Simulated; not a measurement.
# Angle-resolved view of the (100) face of wurtzite AlN (12-atom slab), part 2 of 3

Wanted: the bands by layer, the work function or ionisation potential, and valence spectra of the (100) face of wurtzite AlN (12-atom slab).

DFT, PBEsol, plane-wave PAW, scalar-relativistic; PAW set soft_1.

So far, gap on the k-mesh (eV): step 2 (relaxing the atoms) 2.50.

**3. Bands by layer**

The main run: bands along the zone's path, each state's share in the top and middle regions, the DOS and the planar potential.

File input.yaml:

```yaml
crystal:
  lattice:
    - [3.113, 0.0, 0.0]
    - [0.0, 4.981, 0.0]
    - [0.0, 0.0, 19.290519858]
  atoms:
    - { symbol: "N", position: [0.5, 0.1235301001, 0.6611210578] }
    - { symbol: Al, position: [0.5, 0.4761151352, 0.6510920918] }
    - { symbol: Al, position: [1.0, 0.0076426884, 0.6208930211] }
    - { symbol: "N", position: [1.0, 0.6259266611, 0.6184696684] }
    - { symbol: Al, position: [1.0, 0.5, 0.523292418] }
    - { symbol: "N", position: [1.0, 0.12, 0.523292418] }
    - { symbol: Al, position: [0.5, 0.0, 0.476707582] }
    - { symbol: "N", position: [0.5, 0.62, 0.476707582] }
    - { symbol: Al, position: [0.5, 0.5076426884, 0.3791069789] }
    - { symbol: "N", position: [0.5, 0.1259266611, 0.3815303316] }
    - { symbol: "N", position: [1.0, 0.6235301001, 0.3388789422] }
    - { symbol: Al, position: [1.0, -0.0238848648, 0.3489079082] }
kpoints:
  mp_grid: { grid: [8, 6, 1] }
scf:
  occupations: { method: fermi_dirac, width: 0.02 }
  n_extra_bands: 11
hamiltonian:
  xc: pbesol
  pseudopotentials: { kind: paw, paw: { folder: soft_1 }, xc_functional: pbe }
output:
  forces: true
  write_potential: true
  volumetric_format: []
  dos:
    projected: true
    de: 0.05
    e_range: [-30, 12]
    method: { smearing: { sigma: 0.12, scheme: gaussian } }
  eigenstates:
    kpoints:
      - [0.5, 0.0, 0.0]
      - [0.45833333, 0.0, 0.0]
      - [0.41666667, 0.0, 0.0]
      - [0.375, 0.0, 0.0]
      - [0.33333333, 0.0, 0.0]
      - [0.29166667, 0.0, 0.0]
      # [... 28 more points ...]
      - [0.5, 0.16666667, 0.0]
      - [0.5, 0.08333333, 0.0]
    e_range: [-8.0, 6.0]
    unfold:
      supercell_matrix: [[1, 0, 0], [0, 1, 0], [0, 0, 1]]
      layers:
        axis: 3
        edges: [0.131523, 0.429119, 0.429219, 0.571992, 0.572092, 0.868476]
```

Command:

```bash
> dft run input.yaml --threads 4 --pin off --max-ram 11264MiB --backend cpu --events-out ev --progress --plain --runs-dir out
```

Numbers of over 12 decimals in the logs are rounded to 6 here.

Log:

```text
[...]
Crystal: 12 atoms, lattice volume = 299.116 Å³
Basis set: ecut = 420 eV, 5895 PW (Γ), exchange–correlation on 48×72×270 points (8 copies of the dense FFT grid, shifted against one another)
Bands: 35, of which v1, the nominal top of the filled ones, is band 24 counted from 1 (23 counted from 0)
Symmetry: 4 space group operations
[...]
k-points: 20 of 48 (time reversal used)
[...]
SCF iter   1: F=—  HF=-5448.080908 eV  |F-HF|=—  |Δ(HF+E_count)|=         —  Δρ=1.15e-1  dr2=5.27e1  ethr=3.10e-3  ⟨swp⟩=8.9  Hψ=4059  notcnv=0  defer=3
[...]
SCF iter  10: F=-5431.286052 eV  HF=-5431.286052 eV  |F-HF|=3.70e-8  |Δ(HF+E_count)|=   1.94e-7  Δρ=4.27e-6  dr2=7.48e-8  ethr=2.08e-10  ⟨swp⟩=24.9  Hψ=8485  notcnv=0
SCF 1 converged in 10 iterations: F = -5431.286052 eV  dr2 = 7.48e-8
[...]
NSCF: frozen V_eff on 36 k-points
[...]
SCF converged after 10 iterations
Free energy (F): -5431.286052 eV
[...]
Internal energy: -5431.286052 eV  (E = F + TS)
E sigma→0 (E₀):  -5431.286052 eV
Fermi energy:    1.080657 eV
[...]
--- Forces (eV/Å), atoms counted from 1 ---
  atom   1  N      0.00000000    -0.00614745     0.00977032
  atom   2  Al     0.00000000    -0.00238872    -0.01286785
  atom   3  Al     0.00000000     0.00453942    -0.02633159
  atom   4  N      0.00000000     0.00754573     0.01643361
  atom   5  Al     0.00000000     0.16031985    -0.77914249
  atom   6  N      0.00000000    -0.16385875    -0.28170145
  atom   7  Al     0.00000000     0.16031985     0.77914249
  atom   8  N      0.00000000    -0.16385875     0.28170145
  atom   9  Al     0.00000000     0.00453942     0.02633159
  atom  10  N      0.00000000     0.00754573    -0.01643361
  atom  11  N      0.00000000    -0.00614745    -0.00977032
  atom  12  Al     0.00000000    -0.00238872     0.01286785
  max |Σ_I F_I| component: 2.02e-5 eV/Å
--- Band table (eV; the first three rows and the last of 20) ---
  k-point 0: bands = [... 20 lower, -0.6297, -0.5155, -0.4203, -0.2481, 2.3169, 2.9610, 4.8504, 5.2825, ... 7 higher]
  k-point 1: bands = [... 20 lower, -0.6718, -0.5683, -0.4722, -0.3019, 2.6350, 3.0641, 4.6988, 5.2778, ... 7 higher]
  k-point 2: bands = [... 20 lower, -0.7396, -0.5983, -0.5886, -0.3660, 3.0318, 3.1930, 4.6285, 5.1652, ... 7 higher]
  k-point 19: bands = [... 20 lower, -1.3030, -1.3030, -0.2314, -0.2314, 3.6906, 3.6906, 5.0961, 5.0961, ... 7 higher]
```

Wall time 19 s (4 threads of Arm Neoverse V2, shared host); peak memory 0.76 GiB; 75 s of CPU time.

Reading the cycles: dr2 is the Hartree energy of the density residual (eV), the measure of convergence; HF is the Harris–Foulkes estimate of the energy, which meets the free energy F at convergence.

Numbers from this step:

* free energy: -5431.2861 eV
* Fermi energy: 1.081 eV
* gap on the k-mesh: 2.498 eV
* zero of energy: valence-band maximum
* share of occupied states in no projected shell: 0.0086 of the occupied states in the window
* ionisation potential, upper face: 5.605 eV
* ionisation potential, lower face: 5.605 eV

A(k,E), total over k along the path and E. Zero: valence-band maximum.

Ten even steps from '_' (0.1 eV⁻¹) to '@' (6.7 eV⁻¹), each cell a mean:
```
======--::--++****++========----++**####**==::..::--======****++==========
==--::::::..____::--====++++++==--......::--======--::..::::--============
__..::::........::::::::::--::::::------::________..::--------::..________
............__________________..________________________________________..
--------------..__________________________..::----==------====------==----
______________----::::::::::::--------------..____________________________
__________________..::::::::::____________________________________________
__________________________________________________________________________
__________________________________________________________________________
__________________________________________________________________________
______________..............____________________................__________
==================++##@@@@%%##########**====------------------------======
__....::--==++++**%%%%****##%%####======++++==----======--------....______
==++++++======++**==========--====**####%%%%@@@@@@%%%%%%%%@@@@####@@##++==
##**====----==----------====----++##%%##++========++******++++%%##==++####
::::====----======--==------==++**--..::====--::..______..--==----==....::
====::--++++++----==--::::::----::::====--::::==========--::....--==%%++==
######++====--****========--..____..------====--....________________..++##
++******++++++::____________..::::==::::::--==++**==::____________::====++
......--**++--====----::::::::--==::::::::----==**%%##**++==--==++++==--..
====--::____..::::....::::::----::::::::::..______..==********++++========
__________________....::::..____________________________..------::..______
```
Columns: k along the path (Å⁻¹) from 0 to 3.28 (not evenly spaced); rows upwards: E (eV) from -6.44 to 6.47.

A(k,E), top over k along the path and E. Zero: valence-band maximum.

Ten even steps from '_' (0.02 eV⁻¹) to '@' (2.38 eV⁻¹), each cell a mean:
```
--------::::====++==------------==**####**==::....------==****++========--
----::::....____..::--------==--::......::--------::::..::::--========----
__..................::::::::::::::::----..________..::--------::..________
..........____________________________________________________________....
----====++++==..__________________________..--==++++++==================--
____________..====--::::::::::==++++++++++==::..__________________________
__________________..::::::::::..__________________________________________
__________________________________________________________________________
__________________________________________________________________________
__________________________________________________________________________
____________................__________________....................________
++++++++==========++##@@@@@@%%%%%%####**++========================++++++++
____....::--==++**%%%%**++**##**++----==++++==------------------..________
----==========++++----::::::::--::++++******%%@@%%%%######%%%%**####++----
****++==--::--::::::::--====--==**##%%##====----==++++++++==--**++--**##**
::::----::::--------====----==++++--..::==--::....______..::------==....::
==--::--++++==::--==::......::::::::------::..::----------::....--==##====
######++==----**++----------..____..------==++==..____________________++##
====++++++**++::____________..::--==::::::--==**##==::____________::==--==
......--++==--====----::::::::----........::::--++##++++++==========--::..
====--::____..........::::::--::....::......______..==**++==----==========
____________________........____________________________..--====--..______
```
Columns: k along the path (Å⁻¹) from 0 to 3.28 (not evenly spaced); rows upwards: E (eV) from -6.44 to 6.47.

A(k,E), middle over k along the path and E. Zero: valence-band maximum.

Ten even steps from '0' (0.02 eV⁻¹) to '9' (2.52 eV⁻¹), each cell a mean:
```
3344234444333321235542112444455433333
4322210001233333211124444321122333444
0122212222111222234320000122222100000
0000000000000001000000000000000000000
1110000000000000000000000011122222111
0000000000000000000000000000000000000
0000000000000000000000000000000000000
0000000000000000000000000000000000000
0000000000000000000000000000000000000
0000000000000000000000000000000000000
0000000000000000000000000000000000000
0111112233566544444322211111111111000
0122455445666898754444444444332221000
6765333466566556689999888877888679976
6533334434222211356654444556777984466
1255443441221124530135421100123334111
4323556324333333114331255444311134744
6554442554443420001122221100000000146
6787444100000011121111234320000002446
1113553322211112422233456776422356531
3321002221112244223321100125789863323
0000000001222200000000000000011110000
```
Columns: k along the path (Å⁻¹) from 0 to 3.28 (not evenly spaced); rows upwards: E (eV) from -6.44 to 6.47.

Peaks of A(k,E) at the labelled points: for each region the eleven nearest the zero at most, each over 6 % of that point's highest, and the highest may be left out; weight and spread sum the levels within three half widths or 0.3 eV, so near peaks share levels. Peaks of the spectral function, the first 40 of 132 rows:

```csv
point,weight on,E (eV),A (1/eV),weight near the peak,rms spread of levels (eV)
X,total,-5.6,6.502,2,0
X,total,-4.62,6.782,2,0
X,total,-4.08,7.591,4,0.126
X,total,-3.84,7.534,4,0.126
X,total,-3.16,6.751,2,0
X,total,-2.28,7.158,2,0
X,total,-1.96,7.175,2,0
X,total,-1.38,6.717,2,0
X,total,-0.26,6.453,2,0
X,total,4.08,6.401,2,0
X,total,5.52,6.549,2,0
X,top,-5.6,2.368,0.731,0
X,top,-4.62,1.697,0.487,0
X,top,-4.08,2.556,1.386,0.126
X,top,-3.84,2.645,1.386,0.126
X,top,-3.16,2.159,0.638,0
X,top,-2.28,2.602,0.745,0
X,top,-1.98,2.136,0.584,0
X,top,-1.38,1.573,0.456,0
X,top,-0.26,2.966,0.926,0
X,top,4.08,2.743,0.859,0
X,top,5.52,2.009,0.61,0
X,middle,-5.6,1.749,0.532,0
X,middle,-4.62,3.376,1.022,0
X,middle,-4.08,2.464,1.221,0.126
X,middle,-3.84,2.232,1.221,0.126
X,middle,-3.16,2.404,0.716,0
X,middle,-2.28,1.95,0.509,0
X,middle,-1.96,2.901,0.83,0
X,middle,-1.38,3.551,1.081,0
X,middle,-0.26,0.518,0.148,0
X,middle,4.08,0.897,0.276,0
X,middle,5.52,2.499,0.77,0
Γ,total,-2.5,4.276,2,0.1
Γ,total,-2.3,4.926,3,0.147
Γ,total,-2.16,4.613,2,0.081
Γ,total,-1.4,4.486,2,0.094
Γ,total,-1.22,4.958,3,0.161
Γ,total,-1.02,4.863,3,0.19
Γ,total,-0.76,5.021,3,0.2
```

The DOS has structure finer than the step of the table below, so its rows give means over 1 eV, whole bins alone (the curve runs from -17.1 to 7.24 eV). Peaks (eV: height): total -12.2: 9.48, -2.3: 9.61, -1.1: 11.6, -0.2: 12.4; N 2p -3.2: 5.04, -2.3: 7.58, -1.1: 10.1, -0.2: 10.6; Al 3p -12.2: 2.40, 3.8: 4.27, 6.2: 3.31, 7.1: 2.61; N 2s -13.7: 2.97, -12.2: 6.48, 6.1: 1.10; Al 3s -14.7: 0.642, -5.1: 1.21, -4.5: 0.742, 3.8: 0.833.

DOS against E, zero at the valence-band maximum; means over each step; values in states/eV/cell:

```csv
E (eV),total,N 2p,Al 3p,N 2s,Al 3s
-16,9.2e-4,0,7.2e-5,4.6e-4,3.8e-4
-15,1.53,0.0153,0.370,0.794,0.346
-14,3.37,0.0303,0.953,2.03,0.345
-13,3.83,0.0377,1.00,2.51,0.263
-12,3.27,0.0495,0.811,2.22,0.174
-11,0,0,0,0,0
-10,0,0,0,0,0
-9,0,0,0,0,0
-8,0,0,0,0,0
-7,0,0,0,0,0
-6,1.61,0.991,0.306,0.0494,0.256
-5,6.17,3.96,1.02,0.249,0.897
-4,3.93,2.67,0.594,0.216,0.417
-3,5.54,4.07,0.926,0.144,0.341
-2,6.75,5.40,0.947,0.100,0.219
-1,7.63,6.60,0.751,0.0488,0.122
0,4.38,3.77,0.401,0.0825,0.0325
1,0,0,0,0,0
2,0.0214,9.5e-4,0.00431,0.00534,0.00966
3,1.27,0.223,0.588,0.131,0.264
4,2.71,0.346,1.74,0.154,0.367
5,2.44,0.408,1.11,0.295,0.200
6,5.68,0.690,2.23,0.703,0.379
```

Sums over each group's atoms; a table of it gives point samples, which can step over narrow peaks. DOS of the group against E, zero at the valence-band maximum; 7 of 20 lines; values in states/eV:

```csv
E (eV),other layers: N 2p,layer 2: N 2p,layer 1: N 2p,layer 3: N 2p,middle: N 2p,other layers: Al 3p,other layers: N 2s
-16,0,0,0,0,0,0,0
-15,0.00398,0.00169,0.00229,0.00162,0.00162,0.0903,0.209
-14,0.00688,0.00345,0.00343,0.00395,0.00395,0.281,0.732
-13,0.0104,0.00513,0.00525,0.00470,0.00470,0.178,0.314
-12,0.0190,0.00441,0.0146,9.8e-4,9.8e-4,0.323,0.835
-11,0,0,0,0,0,0,0
-10,0,0,0,0,0,0,0
-9,0,0,0,0,0,0,0
-8,0,0,0,0,0,0,0
-7,0,0,0,0,0,0,0
-6,0.282,0.237,0.0448,0.0848,0.0848,0.0622,0.00602
-5,1.59,1.18,0.410,0.808,0.808,0.373,0.107
-4,0.941,0.809,0.133,0.231,0.231,0.195,0.0459
-3,1.44,1.17,0.271,0.720,0.720,0.273,0.0656
-2,1.40,0.557,0.846,1.16,1.16,0.319,0.0286
-1,2.91,0.947,1.96,1.63,1.63,0.361,0.0195
0,2.77,0.196,2.57,0.501,0.501,0.262,0.0622
1,0,0,0,0,0,0,0
2,0,0,0,0,0,8.4e-6,8.8e-6
3,0.0477,0.0263,0.0214,0.00860,0.00860,0.129,0.0510
4,0.173,0.0654,0.108,0.0382,0.0382,1.12,0.0572
5,0.227,0.126,0.101,0.0459,0.0459,0.319,0.0945
6,0.195,0.111,0.0837,0.109,0.109,0.647,0.204
7,0.198,0.101,0.0976,0.0889,0.0889,0.939,0.241
```

This run's widths, added to any smearing of the DOS itself: Gaussian 0.1 eV, Lorentzian 0.1 eV plus 0.03 an eV of depth. Table of intensity by binding energy, zero at the valence-band maximum; values in % of the maximum within 13 eV:

```csv
binding energy (eV),21.2 eV,60 eV,1486.7 eV,2984.3 eV,9251.7 eV
-1,1.24,1.10,0.441,0.374,0.348
0,66.6,66.3,14.5,10.2,7.44
1,82.8,66.0,17.5,12.0,8.87
2,51.3,37.8,16.1,13.1,12.0
3,41.1,28.9,18.6,17.0,17.5
4,25.9,19.4,18.0,18.1,20.0
5,39.2,28.6,31.0,32.6,38.4
6,9.14,6.71,7.63,8.10,9.63
7,0.998,0.829,1.24,1.28,1.41
8,0.454,0.484,1.07,1.09,1.16
9,0.273,0.447,1.40,1.43,1.47
10,0.186,0.613,2.41,2.44,2.50
11,0.136,1.47,6.22,6.28,6.35
12,-,17.1,65.1,64.9,64.7
13,-,10.3,74.5,77.2,79.3
14,-,9.02,58.7,60.7,62.8
15,-,4.13,27.7,29.4,31.8
16,-,0.720,4.47,4.70,5.00
17,-,0.318,1.81,1.89,1.98
```

Maxima picked by a test of local sharpness, so broad peaks and shoulders can be missing; peaks within 0.45 eV of a curve's cut are left out. Valence peaks, by row:

```csv
photon energy (eV),binding energy (eV),height (% of the maximum within 13 eV),main shell,its share (%)
21.2,5.039,39.85,N 2p,98.34
21.2,3.139,41.97,N 2p,98.99
21.2,2.839,40.77,N 2p,99.15
21.2,2.189,61.25,N 2p,99.35
21.2,1.089,89.42,N 2p,99.66
21.2,0.1386,100,N 2p,99.74
60,13.79,9.663,N 2s,85.05
60,12.24,25.44,N 2s,90.85
60,5.039,28.93,N 2p,88.29
60,3.139,29.85,N 2p,92.09
60,2.189,44.34,N 2p,95.14
60,1.089,70.58,N 2p,97.78
60,0.1386,100,N 2p,97.33
1487,13.69,67.41,N 2s,89.13
1487,12.29,100,N 2s,92.85
1487,5.089,31.57,Al 3s,51.96
1487,3.139,19.93,Al 3s,36.52
1487,2.239,20.22,N 2p,42.58
1487,1.189,19.58,N 2p,61.5
1487,0.1386,21.78,N 2p,56.99
2984,13.69,69.93,N 2s,87.9
2984,12.29,100,N 2s,92.22
2984,5.089,33.43,Al 3s,64.8
2984,3.189,18.67,Al 3s,51.79
2984,2.239,16.75,Al 3s,37.22
2984,1.239,14.01,N 2p,41.94
2984,0.1386,15.26,N 2s,40.06
9252,13.69,72.4,N 2s,85.2
9252,12.29,100,N 2s,90.65
9252,5.089,39.59,Al 3s,77.12
9252,3.189,19.78,Al 3s,68.32
9252,2.239,15.52,Al 3s,56.3
9252,1.489,11.37,Al 3s,58.87
9252,0.1386,11.15,N 2s,54.05
```

[end of part 2 of 3]

[Logs are printed without paths, hosts, clocks, repeated set-up lines and the standing remarks that a program may print on its own settings, such as how far it seeks lower states.]

[Hosts, paths, dates, database ids (printed as entryN), source tags and the programs' standing remarks are cut or masked in the printed files.]

[Maps of the electrostatic potential energy from the program leave out the sawtooth potential of an applied field or a dipole correction, so their vacuum need not be flat; work functions include it.]
